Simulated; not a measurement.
## V_N-V_Be in Be3N2 (P6_3/mmc), charge +2

Aim: the structure, spin and electronic states of V_N-V_Be in Be3N2 (P6_3/mmc) with charge +2. The model is a cell of 120 host atoms with 1 N and 1 Be taken out.

Program: an electronic-structure code. Level of theory: plane-wave PAW DFT, PBEsol and r2SCAN; relaxation and single points of a defect supercell at fixed charge in a uniform background. Results are calculated unless marked as measured.

### 1. Starting point

The cell holds 118 atoms: 71 Be and 47 N. Cell: a = 9.829 Å, b = 9.829 Å, c = 9.710 Å, α = 90.0°, β = 90.0°, γ = 120.0°. It derives from Be3N2 (space group P6_3/mmc). Nearest the centre at fractional (0.500, 0.583, 0.539): Be100 at 1.82 Å, Be42 at 1.82 Å, Be94 at 2.20 Å, N54 at 2.20 Å, N111 at 2.20 Å, Be6 at 2.20 Å, Be105 at 2.21 Å, N116 at 2.21 Å. The cell carries charge +2.

Screening for the image-charge correction: ε∞ = (4.54, 4.54, 5.47), ε0 = (11.71, 11.71, 32.82), from a response run on this crystal (DFPT, PBEsol) at that run's own cell.

The cell's shortest repeat is 9.7 Å.

The run is spin-polarised, with the moment locked to 1 μB.

### 2. Geometry, PBEsol

Random displacements of about 0.05 Å break the site symmetry at the start, so that the relaxation can reach a distorted minimum if there is one. Forces are taken at one point at (¼, ¼, ¼). The cell holds 2 electrons fewer than the neutral one, with a uniform background that keeps it neutral on the whole. The electron count is odd, so at least one spin is unpaired; this run locks the moment at 1 μB.

Input file qp2_M1.relax/input.yaml:

```yaml
crystal:
  lattice:
    - [8.51188336, 4.91433815, 0.0]
    - [-8.51188336, 4.91433815, 0.0]
    - [0.0, 0.0, 9.71005664]
  atoms:
    - { symbol: Be, position: [0.0, 0.33333333, 0.07824696] }
    - { symbol: Be, position: [0.16666667, 0.16666667, 0.07824696] }
    - { symbol: Be, position: [0.33333333, 0.0, 0.07824696] }
    - { symbol: Be, position: [0.0, 0.16666667, 0.57824696] }
    - { symbol: Be, position: [0.16666667, 0.0, 0.57824696] }
    - { symbol: Be, position: [0.33333333, 0.33333333, 0.57824696] }
    - { symbol: Be, position: [0.0, 0.16666667, 0.92175304] }
    - { symbol: Be, position: [0.16666667, 0.0, 0.92175304] }
    - { symbol: Be, position: [0.33333333, 0.33333333, 0.92175304] }
    - { symbol: Be, position: [0.0, 0.33333333, 0.42175304] }
    - { symbol: Be, position: [0.16666667, 0.16666667, 0.42175304] }
    - { symbol: Be, position: [0.33333333, 0.0, 0.42175304] }
    - { symbol: Be, position: [0.0, 0.0, 0.25] }
    - { symbol: Be, position: [0.16666667, 0.33333333, 0.25] }
    - { symbol: Be, position: [0.33333333, 0.16666667, 0.25] }
    - { symbol: Be, position: [0.0, 0.0, 0.75] }
    - { symbol: Be, position: [0.16666667, 0.33333333, 0.75] }
    - { symbol: Be, position: [0.33333333, 0.16666667, 0.75] }
    - { symbol: "N", position: [0.0, 0.0, 0.0] }
    - { symbol: "N", position: [0.16666667, 0.33333333, 0.0] }
    - { symbol: "N", position: [0.33333333, 0.16666667, 0.0] }
    - { symbol: "N", position: [0.0, 0.0, 0.5] }
    - { symbol: "N", position: [0.16666667, 0.33333333, 0.5] }
    - { symbol: "N", position: [0.33333333, 0.16666667, 0.5] }
    - { symbol: "N", position: [0.0, 0.33333333, 0.25] }
    - { symbol: "N", position: [0.16666667, 0.16666667, 0.25] }
    - { symbol: "N", position: [0.33333333, 0.0, 0.25] }
    - { symbol: "N", position: [0.0, 0.16666667, 0.75] }
    - { symbol: "N", position: [0.16666667, 0.0, 0.75] }
    - { symbol: "N", position: [0.33333333, 0.33333333, 0.75] }
    - { symbol: Be, position: [0.0, 0.83333333, 0.07824696] }
    - { symbol: Be, position: [0.16666667, 0.66666667, 0.07824696] }
    - { symbol: Be, position: [0.33333333, 0.5, 0.07824696] }
    - { symbol: Be, position: [0.0, 0.66666667, 0.57824696] }
    - { symbol: Be, position: [0.16666667, 0.5, 0.57824696] }
    - { symbol: Be, position: [0.33333333, 0.83333333, 0.57824696] }
    - { symbol: Be, position: [0.0, 0.66666667, 0.92175304] }
    - { symbol: Be, position: [0.16666667, 0.5, 0.92175304] }
    - { symbol: Be, position: [0.33333333, 0.83333333, 0.92175304] }
    - { symbol: Be, position: [0.0, 0.83333333, 0.42175304] }
    - { symbol: Be, position: [0.16666667, 0.66666667, 0.42175304] }
    - { symbol: Be, position: [0.33333333, 0.5, 0.42175304] }
    - { symbol: Be, position: [0.0, 0.5, 0.25] }
    - { symbol: Be, position: [0.16666667, 0.83333333, 0.25] }
    - { symbol: Be, position: [0.33333333, 0.66666667, 0.25] }
    - { symbol: Be, position: [0.0, 0.5, 0.75] }
    - { symbol: Be, position: [0.16666667, 0.83333333, 0.75] }
    - { symbol: Be, position: [0.33333333, 0.66666667, 0.75] }
    - { symbol: "N", position: [0.0, 0.5, 0.0] }
    - { symbol: "N", position: [0.16666667, 0.83333333, 0.0] }
    - { symbol: "N", position: [0.33333333, 0.66666667, 0.0] }
    - { symbol: "N", position: [0.0, 0.5, 0.5] }
    - { symbol: "N", position: [0.16666667, 0.83333333, 0.5] }
    - { symbol: "N", position: [0.33333333, 0.66666667, 0.5] }
    - { symbol: "N", position: [0.0, 0.83333333, 0.25] }
    - { symbol: "N", position: [0.16666667, 0.66666667, 0.25] }
    - { symbol: "N", position: [0.33333333, 0.5, 0.25] }
    - { symbol: "N", position: [0.0, 0.66666667, 0.75] }
    - { symbol: "N", position: [0.16666667, 0.5, 0.75] }
    - { symbol: "N", position: [0.33333333, 0.83333333, 0.75] }
    - { symbol: Be, position: [0.5, 0.33333333, 0.07824696] }
    - { symbol: Be, position: [0.66666667, 0.16666667, 0.07824696] }
    - { symbol: Be, position: [0.83333333, 0.0, 0.07824696] }
    - { symbol: Be, position: [0.5, 0.16666667, 0.57824696] }
    - { symbol: Be, position: [0.66666667, 0.0, 0.57824696] }
    - { symbol: Be, position: [0.83333333, 0.33333333, 0.57824696] }
    - { symbol: Be, position: [0.5, 0.16666667, 0.92175304] }
    - { symbol: Be, position: [0.66666667, 0.0, 0.92175304] }
    - { symbol: Be, position: [0.83333333, 0.33333333, 0.92175304] }
    - { symbol: Be, position: [0.5, 0.33333333, 0.42175304] }
    - { symbol: Be, position: [0.66666667, 0.16666667, 0.42175304] }
    - { symbol: Be, position: [0.83333333, 0.0, 0.42175304] }
    - { symbol: Be, position: [0.5, 0.0, 0.25] }
    - { symbol: Be, position: [0.66666667, 0.33333333, 0.25] }
    - { symbol: Be, position: [0.83333333, 0.16666667, 0.25] }
    - { symbol: Be, position: [0.5, 0.0, 0.75] }
    - { symbol: Be, position: [0.66666667, 0.33333333, 0.75] }
    - { symbol: Be, position: [0.83333333, 0.16666667, 0.75] }
    - { symbol: "N", position: [0.5, 0.0, 0.0] }
    - { symbol: "N", position: [0.66666667, 0.33333333, 0.0] }
    - { symbol: "N", position: [0.83333333, 0.16666667, 0.0] }
    - { symbol: "N", position: [0.5, 0.0, 0.5] }
    - { symbol: "N", position: [0.66666667, 0.33333333, 0.5] }
    - { symbol: "N", position: [0.83333333, 0.16666667, 0.5] }
    - { symbol: "N", position: [0.5, 0.33333333, 0.25] }
    - { symbol: "N", position: [0.66666667, 0.16666667, 0.25] }
    - { symbol: "N", position: [0.83333333, 0.0, 0.25] }
    - { symbol: "N", position: [0.5, 0.16666667, 0.75] }
    - { symbol: "N", position: [0.66666667, 0.0, 0.75] }
    - { symbol: "N", position: [0.83333333, 0.33333333, 0.75] }
    - { symbol: Be, position: [0.5, 0.83333333, 0.07824696] }
    - { symbol: Be, position: [0.66666667, 0.66666667, 0.07824696] }
    - { symbol: Be, position: [0.83333333, 0.5, 0.07824696] }
    - { symbol: Be, position: [0.66666667, 0.5, 0.57824696] }
    - { symbol: Be, position: [0.83333333, 0.83333333, 0.57824696] }
    - { symbol: Be, position: [0.5, 0.66666667, 0.92175304] }
    - { symbol: Be, position: [0.66666667, 0.5, 0.92175304] }
    - { symbol: Be, position: [0.83333333, 0.83333333, 0.92175304] }
    - { symbol: Be, position: [0.5, 0.83333333, 0.42175304] }
    - { symbol: Be, position: [0.66666667, 0.66666667, 0.42175304] }
    - { symbol: Be, position: [0.83333333, 0.5, 0.42175304] }
    - { symbol: Be, position: [0.5, 0.5, 0.25] }
    - { symbol: Be, position: [0.66666667, 0.83333333, 0.25] }
    - { symbol: Be, position: [0.83333333, 0.66666667, 0.25] }
    - { symbol: Be, position: [0.5, 0.5, 0.75] }
    - { symbol: Be, position: [0.66666667, 0.83333333, 0.75] }
    - { symbol: Be, position: [0.83333333, 0.66666667, 0.75] }
    - { symbol: "N", position: [0.5, 0.5, 0.0] }
    - { symbol: "N", position: [0.66666667, 0.83333333, 0.0] }
    - { symbol: "N", position: [0.83333333, 0.66666667, 0.0] }
    - { symbol: "N", position: [0.66666667, 0.83333333, 0.5] }
    - { symbol: "N", position: [0.83333333, 0.66666667, 0.5] }
    - { symbol: "N", position: [0.5, 0.83333333, 0.25] }
    - { symbol: "N", position: [0.66666667, 0.66666667, 0.25] }
    - { symbol: "N", position: [0.83333333, 0.5, 0.25] }
    - { symbol: "N", position: [0.5, 0.66666667, 0.75] }
    - { symbol: "N", position: [0.66666667, 0.5, 0.75] }
    - { symbol: "N", position: [0.83333333, 0.83333333, 0.75] }
  host:
    repeats: [2, 2, 1]
    atoms:
      - { symbol: Be, position: [0.0, 0.66666667, 0.07824696] }
      - { symbol: Be, position: [0.33333333, 0.33333333, 0.07824696] }
      # ... 28 more atoms of the perfect host
total_charge: 2
basis:
  ecutwfc: 420
  xc_grid: 2
hamiltonian:
  xc: pbesol
kpoints:
  mp_grid: { grid: [1, 1, 1], shift: [0.25, 0.25, 0.25] }
magnetization:
  spin_polarized: true
  initial_magnetization: 1
  spin_locking: { lock_magnetization: hard }
scf:
  occupations: { method: fixed }
  max_iter: 80
output:
  forces: true
  charged_corrections:
    epsilon: [4.54, 4.54, 5.47]
    static_epsilon: [11.71, 11.71, 32.82]
    defect_position: [0.5, 0.583333, 0.539123]
relax:
  f_tol: 0.02
  max_steps: 80
  random_displacement: { amplitude: 0.05, seed: 5620 }
checkpoint:
  write: "../qp2_M1.relax.run"
  compress: false
  write_wavefunctions: true
  write_every: 100000
```

The run is started by

```sh
$ dft run input.yaml --threads 4 --pin off --max-ram 7536MiB --backend cpu --events-out ev --progress --plain --runs-dir out
```

Numbers of over 12 decimals in the logs are rounded to 6 here.

Output:

```text
[... repeated set-up lines and file paths are left out, and long positions are rounded to six places ...]
Engine: dft, aarch64-unknown-linux-gnu
Pseudopotentials: kind: paw
Pseudopotential: Be, paw, valence charge 2, recommended cutoff 420 eV (normal), Be.paw
Pseudopotential: N, paw, valence charge 5, recommended cutoff 420 eV (normal), N.paw
Functional definition: PBEsol
  exchange = pbesol_x
  correlation = pbesol_c
Crystal: 118 atoms, lattice volume = 812.349 Å³
Basis set: ecut = 420 eV, 15933 PW (Γ), exchange–correlation on 144×144×144 points (8 copies of the dense FFT grid, shifted against one another)
Bands: 306, of which v1, the nominal top of the filled ones, is band 188 counted from 1 (187 counted from 0)
Symmetry: 1 space group operations
k-points: 1
Non-local potential: Be, projectors of the file, l = 0: 2, l = 1: 2, l = 2: 1
Non-local potential: N, projectors of the file, l = 0: 2, l = 1: 2, l = 2: 1
PAW form: soft (Blöchl's): semilocal exchange-correlation on the pseudo side does not see the compensation charge
PAW frozen core: Be, regenerated for the run's functional, and the local potential with it (the file was generated under x = pbe(κ = 0.804, μ = 0.219515), c = pbe(β = 0.066725))
PAW frozen core: N, regenerated for the run's functional, and the local potential with it (the file was generated under x = pbe(κ = 0.804, μ = 0.219515), c = pbe(β = 0.066725))
PAW one-centre angular grid: Be, 110 points (default); XC on 64 Gauss nodes
PAW one-centre angular grid: N, 110 points (default); XC on 64 Gauss nodes
Initial density: superposition of atomic densities (chi_scale 0.1, normalization cell, long waves kept (reshape's long-wave potential 0.16 eV rms))
Starting moments: Σ|m| = 1 μB on 118 of 118 sites
Initial wavefunctions: pseudopotential atomic-orbital guess
Functional: x = pbesol(κ = 0.804, μ = 0.123457), c = pbesol(β = 0.046)
SCF iter   1: F=—  HF=-24388.857501 eV  |F-HF|=—  |Δ(HF+E_count)|=         —  Δρ=6.29e-2 (↑6.26e-2 ↓6.29e-2)  dr2=1.57e2  dr2_m=2.53e-1  M=1.000 μB ∫|m|=1.002 μB  β_m=0.30  ethr=3.10e-3  ⟨swp⟩=6.0  Hψ=2258  notcnv=0  defer=230
preconditioner: auto → Resta (q_TF=auto, 2.398 Å⁻¹)  ε∞=3.4  [insulator: Δε(μ)=0.130 eV  Ē_g=16.241 eV  n_scr=198 (ndim 8)  ℏωp=25.2 eV  f_vac=0.000  ε∞_Penn≈3.4]
spin=Collinear: Resta preconditioning applied to the charge; magnetization (m = ρ↑ − ρ↓) channel mixes plain (no charge-response kernel on spin).
SCF iter   2: F=—  HF=-24353.355075 eV  |F-HF|=—  |Δ(HF+E_count)|=    3.55e1  Δρ=3.26e-2 (↑3.16e-2 ↓3.26e-2)  dr2=4.05e1  dr2_m=1.78e-1  M=1.000 μB ∫|m|=1.017 μB  β_m=0.43  ethr=3.10e-3  ⟨swp⟩=3.0  Hψ=1011  notcnv=0  defer=233
SCF iter   3: F=—  HF=-24344.969985 eV  |F-HF|=—  |Δ(HF+E_count)|=    8.39e0  Δρ=2.11e-2 (↑1.94e-2 ↓2.11e-2)  dr2=1.79e1  dr2_m=9.17e-2  M=1.000 μB ∫|m|=1.075 μB  β_m=0.42  ethr=3.10e-3  ⟨swp⟩=3.0  Hψ=768  notcnv=0  defer=233
SCF iter   4: F=—  HF=-24343.370684 eV  |F-HF|=—  |Δ(HF+E_count)|=    1.60e0  Δρ=1.14e-2 (↑1.13e-2 ↓1.14e-2)  dr2=4.64e0  dr2_m=2.11e-2  M=1.000 μB ∫|m|=1.051 μB  β_m=0.56  ethr=3.10e-3  ⟨swp⟩=2.0  Hψ=634  notcnv=0  defer=233
SCF iter   5: F=—  HF=-24343.671403 eV  |F-HF|=—  |Δ(HF+E_count)|=   3.01e-1  Δρ=1.02e-2 (↑7.34e-3 ↓1.02e-2)  dr2=6.06e0  dr2_m=6.66e-2  M=1.000 μB ∫|m|=1.084 μB  β_m=0.45  ethr=1.24e-3  ⟨swp⟩=3.5  Hψ=680  notcnv=0  defer=233
SCF iter   6: F=—  HF=-24342.999986 eV  |F-HF|=—  |Δ(HF+E_count)|=   6.71e-1  Δρ=5.98e-3 (↑4.40e-3 ↓5.98e-3)  dr2=2.44e0  dr2_m=2.34e-2  M=1.000 μB ∫|m|=1.103 μB  β_m=0.60  ethr=1.24e-3  ⟨swp⟩=2.0  Hψ=632  notcnv=0  defer=233
SCF iter   7: F=—  HF=-24342.879360 eV  |F-HF|=—  |Δ(HF+E_count)|=   1.21e-1  Δρ=5.50e-3 (↑3.95e-3 ↓5.50e-3)  dr2=1.77e0  dr2_m=2.31e-2  M=1.000 μB ∫|m|=1.137 μB  β_m=0.42  ethr=6.50e-4  ⟨swp⟩=2.5  Hψ=403  notcnv=0  defer=233
SCF iter   8: F=—  HF=-24342.799326 eV  |F-HF|=—  |Δ(HF+E_count)|=   8.00e-2  Δρ=2.46e-3 (↑2.32e-3 ↓2.46e-3)  dr2=3.67e-1  dr2_m=1.12e-2  M=1.000 μB ∫|m|=1.111 μB  β_m=0.56  ethr=4.72e-4  ⟨swp⟩=1.5  Hψ=387  notcnv=0  defer=233
SCF iter   9: F=—  HF=-24342.790277 eV  |F-HF|=—  |Δ(HF+E_count)|=   9.05e-3  Δρ=2.27e-3 (↑1.43e-3 ↓2.27e-3)  dr2=2.15e-1  dr2_m=9.87e-3  M=1.000 μB ∫|m|=1.182 μB  β_m=0.61  ethr=9.77e-5  ⟨swp⟩=2.0  Hψ=390  notcnv=0  defer=233
SCF iter  10: F=—  HF=-24342.797025 eV  |F-HF|=—  |Δ(HF+E_count)|=   6.75e-3  Δρ=1.88e-3 (↑1.88e-3 ↓1.76e-3)  dr2=2.45e-1  dr2_m=7.00e-3  M=1.000 μB ∫|m|=1.354 μB  β_m=0.71  ethr=5.73e-5  ⟨swp⟩=2.0  Hψ=632  notcnv=0  defer=233
SCF iter  11: F=—  HF=-24342.800355 eV  |F-HF|=—  |Δ(HF+E_count)|=   3.33e-3  Δρ=1.53e-3 (↑1.05e-3 ↓1.53e-3)  dr2=4.62e-2  dr2_m=5.90e-3  M=1.000 μB ∫|m|=1.747 μB  β_m=0.62  ethr=5.73e-5  ⟨swp⟩=2.0  Hψ=533  notcnv=0  defer=233
SCF iter  12: F=—  HF=-24342.803413 eV  |F-HF|=—  |Δ(HF+E_count)|=   3.06e-3  Δρ=1.49e-3 (↑6.69e-4 ↓1.49e-3)  dr2=2.53e-2  dr2_m=6.81e-3  M=1.000 μB ∫|m|=1.886 μB  β_m=0.60  ethr=1.23e-5  ⟨swp⟩=2.5  Hψ=676  notcnv=0  defer=233
SCF iter  13: F=—  HF=-24342.808103 eV  |F-HF|=—  |Δ(HF+E_count)|=   4.69e-3  Δρ=1.08e-3 (↑7.03e-4 ↓1.08e-3)  dr2=8.63e-3  dr2_m=4.95e-3  M=1.000 μB ∫|m|=2.040 μB  β_m=0.63  ethr=6.74e-6  ⟨swp⟩=2.5  Hψ=672  notcnv=0  defer=233
[...]
relax step   7: F+E_penalty+E_count = -24348.39563144 eV  Δ(F+E_penalty+E_count) = -7.763e-3 eV  max|allowed force component| = 2.390e-1 eV/Å  Δτ_max = 0.0387 Å  (7 SCF iters, dr2 threshold 9.07e-6 eV, accepted)
relax step   8: F+E_penalty+E_count = -24348.36558918 eV  Δ(F+E_penalty+E_count) = +3.004e-2 eV  max|allowed force component| = 6.942e-1 eV/Å  Δτ_max = 0.0462 Å  (6 SCF iters, dr2 threshold 4.06e-5 eV, rejected (line search))
relax step   9: F+E_penalty+E_count = -24348.40219617 eV  Δ(F+E_penalty+E_count) = -6.565e-3 eV  max|allowed force component| = 7.459e-2 eV/Å  Δτ_max = 0.0161 Å  (9 SCF iters, accepted)
relax step  10: F+E_penalty+E_count = -24348.40257257 eV  Δ(F+E_penalty+E_count) = -3.764e-4 eV  max|allowed force component| = 3.803e-2 eV/Å  Δτ_max = 0.0040 Å  (6 SCF iters, dr2 threshold 5.42e-7 eV, accepted)
[...]
relax step  11: F+E_penalty+E_count = -24348.40267102 eV  Δ(F+E_penalty+E_count) = -9.845e-5 eV  max|allowed force component| = 5.051e-3 eV/Å  Δτ_max = 0.0014 Å  (6 SCF iters, accepted)
NSCF: frozen V_eff on 1 k-points
the band table was solved once a step of the walk had ended and its energy, with any forces and stress, was formed, with the checks that follow a solve (3277 applications of the Hamiltonian). They found nothing against the state; [...]
SCF converged after 6 iterations
Stability checked in part: among states of this total moment the steps that led to this state did not find it unstable. No probe was made; neither looks for a lower state of another moment (fixed_total_moment; see scf.lower_state_search)
Magnetization: 1.0000 μB (188.0000 up, 187.0000 down)
Absolute magnetization: 1.1094 μB (∫|ρ↑−ρ↓|, with the PAW one-centre terms)
Spin contamination: 0.0007 ħ² per cell (⟨S²⟩ above its minimum at these occupations)
Per-site moments (μB) at R_I (Å): [(-1.7188083087126333e-5, 0.688482), (-1.9173703178512005e-5, 0.684461), (-5.276658071583772e-5, 0.687373), [... 115 left out ...]
Free energy (F): -24348.402671 eV
Harris-Foulkes:  -24348.402671 eV  (|F-HF|=1.90e-9)
Internal energy: -24348.402671 eV  (E = F + TS)
E sigma→0 (E₀):  -24348.402671 eV
Fermi energy:    7.479412 (↑ 7.479412, ↓ 7.313639) eV
--- Per-component energies (eV) ---
  E_band       = 575.524998
  E_kinetic    = 7775.270619
  E_local      = -10105.893187  (includes V_loc(G=0)·N_el)
  E_nonlocal   = 2469.174738
  E_hartree    = 3280.248721
  E_xc         = -4232.206909
  E_vxc        = -5105.030493  (∫ρ·V_xc dr)
  E_paw        = -9838.882694  (= ΣΔE_a)
  E_vpaw       = -1018.498295  (= ΣTr[D̂ρ^β])
  E_aug_tail   = 0.004517  (compensation charges beyond the density's cutoff)
  E_ewald      = -13698.115843
  E_core_change = 1.997369  (= ΣΔE_core)
  E_smearing   = -0.000000  (= −TS)
  E_closure    = 0.000000  (closes the sum)
  E_deformation_potential = 36.763553  (in the stress; not in F)
  Σ components = -24348.402671   (vs F -24348.402671, Δ=0.00e0)
--- Forces (eV/Å), atoms counted from 1 ---
  atom   1  Be     0.00008964     0.00041980    -0.00014334
  atom   2  Be    -0.00045520     0.00017286    -0.00065156
  [... 3 atoms left out ...]
  atom   6  Be     0.00107382     0.00028431     0.00077393
  [... 35 atoms left out ...]
  atom  42  Be    -0.00077934     0.00059140     0.00006732
  [... 11 atoms left out ...]
  atom  54  N      0.00057290     0.00061482     0.00141319
  [... 15 atoms left out ...]
  atom  70  Be     0.00051031     0.00081302    -0.00009784
  [... 23 atoms left out ...]
  atom  94  Be    -0.00008631    -0.00000232     0.00145450
  [... 4 atoms left out ...]
  atom  99  Be    -0.00006529    -0.00001323    -0.00015492
  atom 100  Be    -0.00001645    -0.00054596     0.00097517
  [... 4 atoms left out ...]
  atom 105  Be     0.00117367     0.00041359     0.00060695
  [... 5 atoms left out ...]
  atom 111  N     -0.00157648    -0.00076158    -0.00029445
  [... 4 atoms left out ...]
  atom 116  N     -0.00425625    -0.00129747     0.00219316
  [... 2 atoms left out ...]
  max |Σ_I F_I| component: 2.45e-5 eV/Å
--- Charged-cell corrections in eV (Makov–Payne, q = +2.000 e, ε = [11.710, 11.710, 32.820]) ---
  F (periodic)     = -24348.402671  (uncorrected; the corrections below are reported, never added to it)
  E_corr1          = +0.497151  (monopole, q²α_M/2ε̄L, of the cell on which ε is isotropic)
  F Makov-Payne    = -24347.905520  (F + E_corr1; no measured alignment; for a localised charge, not one spread in a band: unchecked)
  no potential alignment in this run, which stands beside a crystal: run the host's input off dft write-host-input, and read the two finished runs by dft place-levels (neither reads a slab, a wire or a sheet, whose cell leaves a vacuum)
--- Band table (eV) ---
  k-point 0 ↑: bands = ["-8.4142", "-8.1783", "-8.1208", "-8.0207", [... 298 left out ...] "19.2353", "19.2538", "19.3181", "19.3509"]
  k-point 0 ↓: bands = ["-8.4008", "-8.1655", "-8.1078", "-8.0074", [... 298 left out ...] "19.2429", "19.2617", "19.3243", "19.3590"]
--- Relaxed structure (11 steps of the walk, 10 accepted, 0 SCFs on fresh bases) ---
  F+E_penalty+E_count = -24348.40267102 eV   max|allowed force component| = 5.051e-3 eV/Å
  atoms:
    - { symbol: Be, position: [0.003389, 0.336302, 0.076011] }
    - { symbol: Be, position: [0.163510, 0.165735, 0.074806] }
    [... 3 atoms left out ...]
    - { symbol: Be, position: [0.296105, 0.300052, 0.589312] }
    [... 35 atoms left out ...]
    - { symbol: Be, position: [0.302079, 0.509839, 0.416588] }
    [... 11 atoms left out ...]
    - { symbol: N, position: [0.321154, 0.663701, 0.504688] }
    [... 15 atoms left out ...]
    - { symbol: Be, position: [0.500007, 0.297294, 0.411462] }
    [... 23 atoms left out ...]
    - { symbol: Be, position: [0.703077, 0.503983, 0.589270] }
    [... 4 atoms left out ...]
    - { symbol: Be, position: [0.499986, 0.809866, 0.429343] }
    - { symbol: Be, position: [0.697448, 0.707835, 0.416404] }
    [... 4 atoms left out ...]
    - { symbol: Be, position: [0.496262, 0.502827, 0.751447] }
    [... 5 atoms left out ...]
    - { symbol: N, position: [0.678870, 0.842790, 0.504405] }
    [... 4 atoms left out ...]
    - { symbol: N, position: [0.501822, 0.666479, 0.761174] }
    [... 2 atoms left out ...]
```

It took 5.9 min on 4 threads of Arm Neoverse V1, shared host; peak memory 2.9 GiB; 23 min of CPU time.

(Continued in part 2 of 2.)

[Logs are printed without paths, hosts, clocks, repeated set-up lines and the standing remarks that a program may print on its own settings, such as how far it seeks lower states.]

[Hosts, paths, dates, database ids (printed as entryN), source tags and the programs' standing remarks are cut or masked in the printed files.]

[A defect's name tells the site on which it was built; relaxed atoms can leave that site.]

[For some hosts the program warned that the k-mesh of the response run may be too coarse for force constants and the static dielectric constant; such warnings are not shown here.]
